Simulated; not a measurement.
**CsYbCl3 (Pm-3m): a soft mode frozen in**

Aim: this structure of CsYbCl3 (Pm-3m) is to be tested for unstable modes, and one is followed downhill.

Method: DFT PBEsol+U, scalar-relativistic, plane waves, PAW.

**1. The starting structure**

The structure is cubic, space group Pm-3m (No. 221). Conventional cell: a = 5.375 Å, b = 5.375 Å, c = 5.375 Å, α = 90.00°, β = 90.00°, γ = 90.00°. Cs has 12 Cl at 3.80 Å nearest. Yb has 6 Cl at 2.69 Å nearest. Nearest to Cl lie 2 Yb at 2.69 Å and 4 Cs at 3.80 Å. Farther neighbours and most contacts between anions are not listed.

**2. Response at finite wavevector**

The cell comes from relaxations at this level that are not shown. Stability and thermal properties need the whole zone. Linear response on a 2×2×2 q mesh gives force constants as far as a supercell of that size would, and the tensors from the zone-centre run are typed in so that the long-range dipole term is interpolated apart.

input.yaml

```yaml
crystal:
  lattice:
    - [5.3753260302, 0.0, 0.0]
    - [0.0, 5.3753260302, 0.0]
    - [0.0, 0.0, 5.3753260302]
  atoms:
    - { symbol: Cs, position: [0.0, 0.0, 0.0] }
    - { symbol: Yb, position: [0.5, 0.5, 0.5] }
    - { symbol: Cl, position: [0.5, 0.5, 0.0] }
    - { symbol: Cl, position: [0.5, 0.0, 0.5] }
    - { symbol: Cl, position: [0.0, 0.5, 0.5] }
kpoints:
  mp_grid: { grid: [4, 4, 4] }
hamiltonian:
  xc: pbesol
  hubbard: { sites: [{ species: Yb, l: f, u_eff: 6.0 }] }
scf:
  occupations: { method: fixed }
  convergence: { dr2_threshold: 1.0e-10 }
output:
  eigenvalues: true
phonons:
  method: dfpt
  qmesh: [2, 2, 2]
  temperatures: { t_max: 1000, t_step: 50 }
  qpath:
    path:
      - [[0.0, 0.0, 0.0], [0.0, 0.5, 0.0], [0.5, 0.5, 0.0], [0.0, 0.0, 0.0], [0.5, 0.5, 0.5], [0.0, 0.5, 0.0]]
      - [[0.5, 0.5, 0.5], [0.5, 0.5, 0.0]]
    npoints: 10
  non_analytic_term:
    high_frequency_dielectric_tensor: [[3.014, 0.0, 0.0], [0.0, 3.014, 0.0], [0.0, 0.0, 3.014]]
    born_effective_charges:
      - { species: Cs, tensor: [[1.3433, 0.0, 0.0], [0.0, 1.3433, 0.0], [0.0, 0.0, 1.3433]] }
      - { species: Yb, tensor: [[2.4554, 0.0, 0.0], [0.0, 2.4554, 0.0], [0.0, 0.0, 2.4554]] }
      - { species: Cl, tensor: [[-0.9166, 0.0, 0.0], [0.0, -0.9166, 0.0], [0.0, 0.0, -1.9655]] }
      - { species: Cl, tensor: [[-0.9166, 0.0, 0.0], [0.0, -1.9655, 0.0], [0.0, 0.0, -0.9166]] }
      - { species: Cl, tensor: [[-1.9655, 0.0, 0.0], [0.0, -0.9166, 0.0], [0.0, 0.0, -0.9166]] }
    source: "zone-centre run at this cell"
```

Command:

```console
$ dft run input.yaml --threads 8 --pin off --max-ram 14336MiB --backend cpu --events-out ev --progress --plain --runs-dir out
```

Numbers of over 12 decimals in the logs are rounded to 6 here.

The program printed:

```text
Cs: projections on atomic orbitals take those of the free atom [Kr 4d10] 5s2 5p6 6s1, of charge +0.00 (hamiltonian.pseudopotentials.projection_atoms); the dataset's partial waves leave at most 8.5e-6 of an orbital's norm unspanned inside its sphere
Yb: projections on atomic orbitals take those of the free atom [Kr 4d10] 4f14 5s2 5p6 5d0 6s2, of charge +0.00 (hamiltonian.pseudopotentials.projection_atoms); the dataset's partial waves leave at most 1.5e-4 of an orbital's norm unspanned inside its sphere
Cl: projections on atomic orbitals take those of the free atom [Ne] 3s2 3p5, of charge +0.00 (hamiltonian.pseudopotentials.projection_atoms); the dataset's partial waves leave at most 2.1e-7 of an orbital's norm unspanned inside its sphere
Engine: dft, x86_64-unknown-linux-gnu
Pseudopotentials: kind: paw
Pseudopotential: Cs, paw, valence charge 9, recommended cutoff 420 eV (normal), Cs.paw
Pseudopotential: Yb, paw, valence charge 24, recommended cutoff 420 eV (normal), Yb.paw
Pseudopotential: Cl, paw, valence charge 7, recommended cutoff 420 eV (normal), Cl.paw
Functional definition: PBEsol
  exchange = pbesol_x
  correlation = pbesol_c
Crystal: 5 atoms, lattice volume = 155.315 Å³
Basis set: ecut = 420 eV, 2969 PW (Γ), exchange–correlation on 72×72×72 points (8 copies of the dense FFT grid, shifted against one another)
Bands: 33, of which v1, the nominal top of the filled ones, is band 27 counted from 1 (26 counted from 0)
Symmetry: 48 space group operations
k-points: 10 of 64
Non-local potential: Cs, projectors of the file, l = 0: 3, l = 1: 2, l = 2: 2, l = 3: 2
Non-local potential: Yb, projectors of the file, l = 0: 3, l = 1: 2, l = 2: 2, l = 3: 3
Non-local potential: Cl, projectors of the file, l = 0: 2, l = 1: 2, l = 2: 2
PAW form: soft (Blöchl's): semilocal exchange-correlation on the pseudo side does not see the compensation charge
PAW frozen core: Cs, regenerated for the run's functional, and the local potential with it (the file was generated under x = pbe(κ = 0.804, μ = 0.219515), c = pbe(β = 0.066725))
PAW frozen core: Yb, regenerated for the run's functional, and the local potential with it (the file was generated under x = pbe(κ = 0.804, μ = 0.219515), c = pbe(β = 0.066725))
PAW frozen core: Cl, regenerated for the run's functional, and the local potential with it (the file was generated under x = pbe(κ = 0.804, μ = 0.219515), c = pbe(β = 0.066725))
PAW one-centre angular grid: Cs, 194 points (default); XC on 64 Gauss nodes
PAW one-centre angular grid: Yb, 590 points (default); XC on 64 Gauss nodes
PAW one-centre angular grid: Cl, 110 points (default); XC on 64 Gauss nodes
Initial density: superposition of atomic densities (chi_scale 0.1, normalization cell, long waves kept (reshape's long-wave potential 0.00 eV rms))
Initial wavefunctions: pseudopotential atomic-orbital guess
Functional: x = pbesol(κ = 0.804, μ = 0.123457), c = pbesol(β = 0.046)
SCF iter   1: F=—  HF=-22457.016523 eV  |F-HF|=—  |Δ(HF+E_count)|=         —  Δρ=4.07e-2  dr2=3.50e0  ethr=3.10e-3  ⟨swp⟩=5.9  Hψ=1141  notcnv=0  defer=31
preconditioner: auto → Resta (q_TF=auto, 2.288 Å⁻¹)  ε∞=4.2  [insulator: Δε(μ)=3.965 eV  Ē_g=11.796 eV  n_scr=26 (ndim 8)  ℏωp=21.1 eV  f_vac=0.015  ε∞_Penn≈4.2]
SCF iter   2: F=—  HF=-22456.276925 eV  |F-HF|=—  |Δ(HF+E_count)|=   7.40e-1  Δρ=1.68e-2  dr2=7.92e-1  ethr=3.10e-3  ⟨swp⟩=3.3  Hψ=819  notcnv=0  defer=27
SCF iter   3: F=—  HF=-22455.909379 eV  |F-HF|=—  |Δ(HF+E_count)|=   3.68e-1  Δρ=1.64e-2  dr2=6.38e-1  ethr=1.47e-3  ⟨swp⟩=3.5  Hψ=806  notcnv=0  defer=33
SCF iter   4: F=—  HF=-22455.689410 eV  |F-HF|=—  |Δ(HF+E_count)|=   2.20e-1  Δρ=6.92e-3  dr2=1.59e-1  ethr=1.18e-3  ⟨swp⟩=2.7  Hψ=535  notcnv=0  defer=35
SCF iter   5: F=—  HF=-22455.638016 eV  |F-HF|=—  |Δ(HF+E_count)|=   5.14e-2  Δρ=1.51e-3  dr2=9.01e-3  ethr=2.94e-4  ⟨swp⟩=3.6  Hψ=728  notcnv=0  defer=37
SCF iter   6: F=—  HF=-22455.637267 eV  |F-HF|=—  |Δ(HF+E_count)|=   7.49e-4  Δρ=7.93e-4  dr2=1.05e-3  ethr=1.67e-5  ⟨swp⟩=3.5  Hψ=684  notcnv=0  defer=35
SCF iter   7: F=—  HF=-22455.637078 eV  |F-HF|=—  |Δ(HF+E_count)|=   1.89e-4  Δρ=1.52e-4  dr2=4.29e-5  ethr=1.94e-6  ⟨swp⟩=2.4  Hψ=606  notcnv=0  defer=37
SCF iter   8: F=—  HF=-22455.637089 eV  |F-HF|=—  |Δ(HF+E_count)|=   1.12e-5  Δρ=2.63e-5  dr2=9.16e-7  ethr=7.94e-8  ⟨swp⟩=2.0  Hψ=561  notcnv=0  defer=35
SCF iter   9: F=—  HF=-22455.637090 eV  |F-HF|=—  |Δ(HF+E_count)|=   8.50e-7  Δρ=5.59e-6  dr2=5.56e-8  ethr=1.70e-9  ⟨swp⟩=2.0  Hψ=581  notcnv=0  defer=30
SCF iter  10: F=—  HF=-22455.637090 eV  |F-HF|=—  |Δ(HF+E_count)|=   7.26e-8  Δρ=1.81e-6  dr2=4.79e-9  ethr=1.03e-10  ⟨swp⟩=2.0  Hψ=570  notcnv=0  defer=30
SCF iter  11: F=—  HF=-22455.637090 eV  |F-HF|=—  |Δ(HF+E_count)|=   3.06e-9  Δρ=5.74e-7  dr2=5.61e-10  ethr=8.87e-12  ⟨swp⟩=2.0  Hψ=552  notcnv=0  defer=30
SCF iter  12: F=-22455.637090 eV  HF=-22455.637090 eV  |F-HF|=1.09e-11  |Δ(HF+E_count)|=  1.02e-10  Δρ=7.02e-8  dr2=1.30e-11  ethr=1.00e-12  ⟨swp⟩=16.6  Hψ=2763  notcnv=0
SCF 1 converged in 12 iterations: F = -22455.637090 eV  dr2 = 1.30e-11
  greatest PAW one-centre occupation: 0.996 electrons in one spin orbital (limit 2), on the Yb atom at site 1 (counted from 0), in its partial waves of l = 0
NSCF: frozen V_eff on 10 k-points
NSCF: frozen V_eff on 10 k-points
DFPT response loops at q = (0, 0, 0) (fractional): preconditioner auto → Resta (q_TF=auto, 2.288 Å⁻¹)  ε∞=4.4 (no band partly filled); β = 1.00, the filter's whole step (`scf.mixing.beta` (0.50) is not read by the response loops at its default; to damp them type it under 1.00, their step now; it binds the ground state too); Anderson in place of MSR1; while a model of the screening serves, it and β = 1 on shorter waves in the place of filter and β
NSCF: frozen V_eff on 36 k-points
DFPT response loops at q = (0, 0, -0.5) (fractional): mixed as the last ones told, above
NSCF: frozen V_eff on 36 k-points
DFPT response loops at q = (0, -0.5, -0.5) (fractional): mixed as the last ones told, above
NSCF: frozen V_eff on 20 k-points
DFPT response loops at q = (-0.5, -0.5, -0.5) (fractional): mixed as the last ones told, above
SCF converged after 12 iterations
Free energy (F): -22455.637090 eV
Harris-Foulkes:  -22455.637090 eV  (|F-HF|=1.09e-11)
Internal energy: -22455.637090 eV  (E = F + TS)
E sigma→0 (E₀):  -22455.637090 eV
Fermi energy:    5.240840 eV
--- Per-component energies (eV) ---
  E_band       = -182.336720
  E_kinetic    = 979.758409
  E_local      = -9086.878009  (includes V_loc(G=0)·N_el)
  E_nonlocal   = 688.353472
  E_hartree    = 3942.918070
  E_xc         = -652.769720
  E_vxc        = -693.197345  (∫ρ·V_xc dr)
  E_hubbard    = 0.075247  (on-site DFT+U / exact-exchange correction)
  E_vhub       = -41.774091  (the Hubbard potential's part of the band-sum identity)
  E_paw        = -14155.266405  (= ΣΔE_a)
  E_vpaw       = 85.564083  (= ΣTr[D̂ρ^β])
  E_aug_tail   = 0.000280  (compensation charges beyond the density's cutoff)
  E_ewald      = -4173.337084
  E_core_change = 1.508650  (= ΣΔE_core)
  E_smearing   = -0.000000  (= −TS)
  E_closure    = 0.000000  (closes the sum)
  Σ components = -22455.637090   (vs F -22455.637090, Δ=0.00e0)
--- Band table (eV; the first three rows and the last of 10) ---
  k-point 0: bands = [... 23 lower, 5.0878, 5.2408, 5.2408, 5.2408, 8.3157, 8.7887, 8.7887, 8.7887, ... 2 higher]
  k-point 1: bands = [... 23 lower, 5.0873, 5.1293, 5.2103, 5.2103, 8.9499, 9.0454, 9.4843, 9.4843, ... 2 higher]
  k-point 2: bands = [... 23 lower, 5.0705, 5.0871, 5.1958, 5.1958, 9.1604, 10.1010, 10.1076, 10.5608, ... 2 higher]
  k-point 9: bands = [... 23 lower, 4.9807, 4.9885, 4.9885, 4.9885, 9.9487, 9.9487, 9.9487, 10.5384, ... 2 higher]
Occupation matrices written to <dir>
--- Phonons (Γ-DFPT): 4 representative perturbations + reference (Σ response iterations 28) ---
  ASR residual: 1.120e-4 → 0.000e0 eV/Å²; symmetrization residual: 3.235e-8 eV/Å²
  ASR residual per site (eV/Å²): 1.07e-5 1.12e-4 3.88e-5 3.88e-5 3.88e-5
  Γ frequencies (cm⁻¹): 0.00 0.00 0.00 35.71 35.71 35.71 57.86 57.86 57.86 74.73 74.73 74.73 235.18 235.18 235.18
--- Phonons (arbitrary-q DFPT): 4 irreducible q on the 2×2×2 mesh ---
  q = [0.0000, 0.0000, 0.0000] (star 1, of the zone-centre solve; hermiticity 1.03e-8, symmetrization 1.69e-11): -0.00 -0.00 0.00 35.71 35.71 35.71 57.86 57.86 57.86 74.73 74.73 74.73 235.18 235.18 235.18
  q = [0.0000, 0.0000, -0.5000] (star 3, 9 solved perturbations in 126 linear systems a pass and spin channel, the states on 18 of 64 k-point pairs; hermiticity 7.10e-9, symmetrization 3.32e-11): 29.89 29.89 32.86 32.86 50.61 64.20 70.33 70.33 71.98 71.98 84.91 124.71 234.57 234.57 259.94
  q = [0.0000, -0.5000, -0.5000] (star 3, 9 solved perturbations in 126 linear systems a pass and spin channel, the states on 18 of 64 k-point pairs; hermiticity 1.73e-8, symmetrization 1.83e-11): -27.26 29.85 34.07 34.07 47.73 71.26 71.26 73.43 73.43 113.58 114.40 114.40 230.39 233.90 269.72
  q = [-0.5000, -0.5000, -0.5000] (star 1, 4 solved perturbations in 53 linear systems a pass and spin channel, the states on 10 of 64 k-point pairs; hermiticity 1.40e-8, symmetrization 1.91e-11): -30.08 -30.08 -30.08 34.07 34.07 34.07 105.43 105.43 105.43 110.93 110.93 110.93 229.76 229.76 276.30
  sum rule: each row above includes the acoustic sum rule's correction from the zone centre's row sums; it moved no ω² by more than (0.55 cm⁻¹)²
  mesh force constants: q→R imaginary residual 4.47e-18; ASR residual 1.120e-4 → 0.000e0 eV/Å²; symmetrization residual 1.066e-14 eV/Å²
  interpolated dispersion: 63 rows × 15 modes
  density of states and harmonic sums: on the 12×12×12 q-mesh, interpolated from the force constants of a 2×2×2 supercell (with the dipole–dipole term of supplied tensors)
  largest difference from the sums on the solved wave vectors: F 2.52e-1 eV, S 3.28e-4 and C_V 7.58e-5 eV/K
  zero-point energy: 0.091774 eV/cell   skipped modes (ω ≤ 0): 36, of them read as no rigid motion or as one in doubt: 33 (2.431e-1 modes/cell left out, lowest -30.08 cm⁻¹)   left out of the sums: 1.63e-2 of the cell's modes: C_V's classical limit lies that fraction below 3 k_B per atom; for a crystal, a wire or a layer, F and S can be off by more, and a phonons.interpolated_qmesh denser along its periods is the remedy for the sampling
```

The job ended after 40 s (8 threads of Intel Xeon Platinum 8559C (Emerald Rapids), shared host; peak memory 2.5 GiB; 4.2 min of CPU time).

Reading the cycles: dr2 is the Hartree energy of the density residual (eV), the measure of convergence; HF is the Harris–Foulkes estimate of the energy, which meets the free energy F at convergence.

A gap read on the k-mesh alone can miss the band edges.

This step gave:

```
gap on the k-mesh                                       : 3.075 eV
volume per atom                                         : 31.06 Å³
sum-rule residual before enforcement                    : 1.12e-4 eV/Å²
lowest frequency on the path                            : -30.08 cm⁻¹
point group                                             : m-3m
highest frequency on the path or at a solved wavevector : 276.3 cm⁻¹
highest optical mode at the zone centre (no LO-TO term) : 235.2 cm⁻¹
lowest optical zone-centre mode                         : 35.71 cm⁻¹
lowest mode on the q mesh (acoustic modes at Γ apart)   : -30.08 cm⁻¹
```

Frequencies (cm⁻¹) solved at each irreducible wavevector; negative means imaginary. Frequencies by wavevector, by row:

```csv
q in reciprocal lattice units,star,mode 1,mode 2,mode 3,mode 4,mode 13,mode 14,mode 15
0 0 0,1,0,0,0,35.7,235.2,235.2,235.2
0 0 -0.5,3,29.9,29.9,32.9,32.9,234.6,234.6,259.9
0 -0.5 -0.5,3,-27.3,29.9,34.1,34.1,230.4,233.9,269.7
-0.5 -0.5 -0.5,1,-30.1,-30.1,-30.1,34.1,229.8,229.8,276.3
```

Interpolated from a 2×2×2 q mesh, with the LO-TO term (at Γ the limit along the path; where Γ stands inside the path, tables give the limit on arrival). Phonon branches along the path, in cm⁻¹:

```
    point  branch 1  branch 2  branch 3  branch 4  branch 12  branch 13  branch 14  branch 15
        Γ         0         0         0        36        110        235        235        264
  halfway        20        20        35        35        114        235        235        262
        X        30        30        33        33        125        235        235        260
  halfway        30        30        32        41        122        232        234        266
        M       -27        30        34        34        114        230        234        270
  halfway        27        33        38        38        115        232        235        265
        Γ         0         0         0        36        110        235        235        264
  halfway        33        33        36        40        114        232        232        268
        R       -30       -30       -30        34        111        230        230        276
  halfway        26        29        33        37        120        231        232        270
        X        30        30        33        33        125        235        235        260
jump to R       -30       -30       -30        34        111        230        230        276
  halfway       -29        28        28        32        114        230        232        273
        M       -27        30        34        34        114        230        234        270
```

Symmetry leaves 4 wavevectors to solve. The lowest mode among them, the acoustic zeros apart, lies at q = (-0.5, -0.5, -0.5) and is imaginary, 30.1i cm⁻¹, so the energy falls along it.

**3. The mode frozen in, largest atomic shift 0 Å**

The mode followed lies at q = (-0.5, -0.5, -0.5) with frequency 30.1i cm⁻¹ and is 3-fold degenerate, the softest among the wavevectors solved. At small amplitude the distorted cell has space group no. 140 by a symmetry search on the positions. The undistorted cell that holds it gives the zero of energy on the same k mesh.

System of this step: CsYbCl3. It takes space group Pm-3m (No. 221, cubic). Conventional cell: a = 5.375 Å, b = 5.375 Å, c = 5.375 Å, α = 90.00°, β = 90.00°, γ = 90.00°. Nearest to Cs lie 12 Cl at 3.80 Å. Yb has 6 Cl at 2.69 Å nearest. Nearest to Cl lie 2 Yb at 2.69 Å and 4 Cs at 3.80 Å. Farther neighbours and most contacts between anions are not listed.

input.yaml

```yaml
crystal:
  lattice:
    - [5.3753260302, 5.3753260302, 0.0]
    - [5.3753260302, 0.0, 5.3753260302]
    - [5.3753260302, 0.0, -5.3753260302]
  atoms:
    - { symbol: Cs, position: [0.0, 0.5, 0.5] }
    - { symbol: Cs, position: [0.0, 0.0, 1.0] }
    - { symbol: Yb, position: [0.5, 0.25, 0.75] }
    - { symbol: Yb, position: [0.5, 0.75, 0.25] }
    - { symbol: Cl, position: [0.5, 0.5, 0.5] }
    - { symbol: Cl, position: [0.5, 0.0, 0.0] }
    - { symbol: Cl, position: [0.0, 0.0, 0.5] }
    - { symbol: Cl, position: [0.0, 0.5, 0.0] }
    - { symbol: Cl, position: [0.5, 0.5, 0.0] }
    - { symbol: Cl, position: [0.5, 0.0, 0.5] }
kpoints:
  mp_grid: { grid: [4, 4, 4] }
hamiltonian:
  xc: pbesol
  hubbard: { sites: [{ species: Yb, l: f, u_eff: 6.0 }] }
scf:
  occupations: { method: gaussian, width: 0.02 }
output:
  forces: true
  stress: true
  eigenvalues: true
```

The program printed:

```text
[...]
Crystal: 10 atoms, lattice volume = 310.631 Å³
Basis set: ecut = 420 eV, 5985 PW (Γ), exchange–correlation on 108×108×108 points (8 copies of the dense FFT grid, shifted against one another)
Bands: 65, of which v1, the nominal top of the filled ones, is band 54 counted from 1 (53 counted from 0)
Symmetry: 96 space group operations
[...]
k-points: 8 of 64
[...]
k-point 0: bands = [... 50 lower, 5.0879, 5.2410, 5.2410, 5.2410, 8.3158, 8.7889, 8.7889, 8.7889, ... 7 higher]
  k-point 1: bands = [... 50 lower, 5.0759, 5.1594, 5.1899, 5.1899, 8.8907, 9.1518, 9.1518, 9.2086, ... 7 higher]
  k-point 2: bands = [... 50 lower, 5.0956, 5.0956, 5.0956, 5.0956, 9.7164, 9.7164, 9.8713, 9.8713, ... 7 higher]
  k-point 7: bands = [... 50 lower, 5.1173, 5.1173, 5.1329, 5.1329, 9.7612, 9.7612, 10.4823, 10.4823, ... 7 higher]
Occupation matrices written to <dir>
[key lines of the parts left out:]
SCF converged after 9 iterations
Free energy (F): -44911.276248 eV
Fermi energy:    6.778462 eV
P = ⅓ Tr σ = -0.0010 GPa (-0.010 kbar)
```

It took 1.9 s on 8 threads; peak memory 1.2 GiB; 12 s of CPU time.

Numbers from this step:

```
pressure                         : -9.65e-4 GPa
energy from the undistorted cell : 0 meV/atom
```

At this level the gap is 3.07 eV on the k-mesh of the self-consistent run, which can miss the band edges.

**4. The mode frozen in, largest atomic shift 0.32 Å**

The atoms are moved along the unstable eigenvector, the largest shift by 0.32 Å, with the cell fixed.

input.yaml, the sections that differ from step 3:

```yaml
crystal:
  lattice:
    - [5.3753260302, 5.3753260302, 0.0]
    - [5.3753260302, 0.0, 5.3753260302]
    - [5.3753260302, 0.0, -5.3753260302]
  atoms:
    - { symbol: Cs, position: [0.0, 0.5, 0.5] }
    - { symbol: Cs, position: [0.0, 0.0, 1.0] }
    - { symbol: Yb, position: [0.5, 0.25, 0.75] }
    - { symbol: Yb, position: [0.5, 0.75, 0.25] }
    - { symbol: Cl, position: [0.5, 0.4702343636, 0.4702343636] }
    - { symbol: Cl, position: [0.5, 0.0297656364, 0.0297656364] }
    - { symbol: Cl, position: [0.0, 0.0, 0.5] }
    - { symbol: Cl, position: [0.0, 0.5, 0.0] }
    - { symbol: Cl, position: [0.5, 0.5297656364, -0.0297656364] }
    - { symbol: Cl, position: [0.5, -0.0297656364, 0.5297656364] }
# kpoints, hamiltonian, scf, output: as in step 3
```

The program printed:

```text
[...]
Crystal: 10 atoms, lattice volume = 310.631 Å³
Basis set: ecut = 420 eV, 5985 PW (Γ), exchange–correlation on 108×108×108 points (8 copies of the dense FFT grid, shifted against one another)
Bands: 65, of which v1, the nominal top of the filled ones, is band 54 counted from 1 (53 counted from 0)
Symmetry: 16 space group operations
[...]
k-points: 13 of 64
[...]
k-point 0: bands = [... 50 lower, 5.0341, 5.1792, 5.1792, 5.1857, 8.3049, 8.8162, 8.8162, 8.9077, ... 7 higher]
  k-point 1: bands = [... 50 lower, 5.0218, 5.1054, 5.1312, 5.1350, 8.8837, 9.1559, 9.1917, 9.2569, ... 7 higher]
  k-point 2: bands = [... 50 lower, 5.0407, 5.0407, 5.0448, 5.0448, 9.7142, 9.7142, 9.8529, 9.8529, ... 7 higher]
  k-point 12: bands = [... 50 lower, 5.0327, 5.0437, 5.1360, 5.1360, 9.2593, 9.9929, 10.0470, 10.1858, ... 7 higher]
Occupation matrices written to <dir>
[key lines of the parts left out:]
SCF converged after 9 iterations
Free energy (F): -44911.287732 eV
Fermi energy:    6.745275 eV
P = ⅓ Tr σ = -0.1085 GPa (-1.085 kbar)
```

It took 2.8 s on 8 threads; peak memory 1.5 GiB; 19 s of CPU time.

Numbers from this step:

```yaml
pressure: -0.1085 GPa
gap_on_the_k_mesh: 3.119 eV
energy_from_the_undistorted_cell: -1.148 meV/atom
```

The energy, extrapolated to zero smearing, is -1.15 meV/atom against the undistorted cell.

The run ends at a pressure of -0.11 GPa, with forces up to 0.0010 eV/Å.

[end of part 1 of 3]

[Logs are printed without paths, hosts, clocks, repeated set-up lines and the standing remarks that a program may print on its own settings, such as how far it seeks lower states.]

[Hosts, paths, dates, database ids (printed as entryN), source tags and the programs' standing remarks are cut or masked in the printed files.]
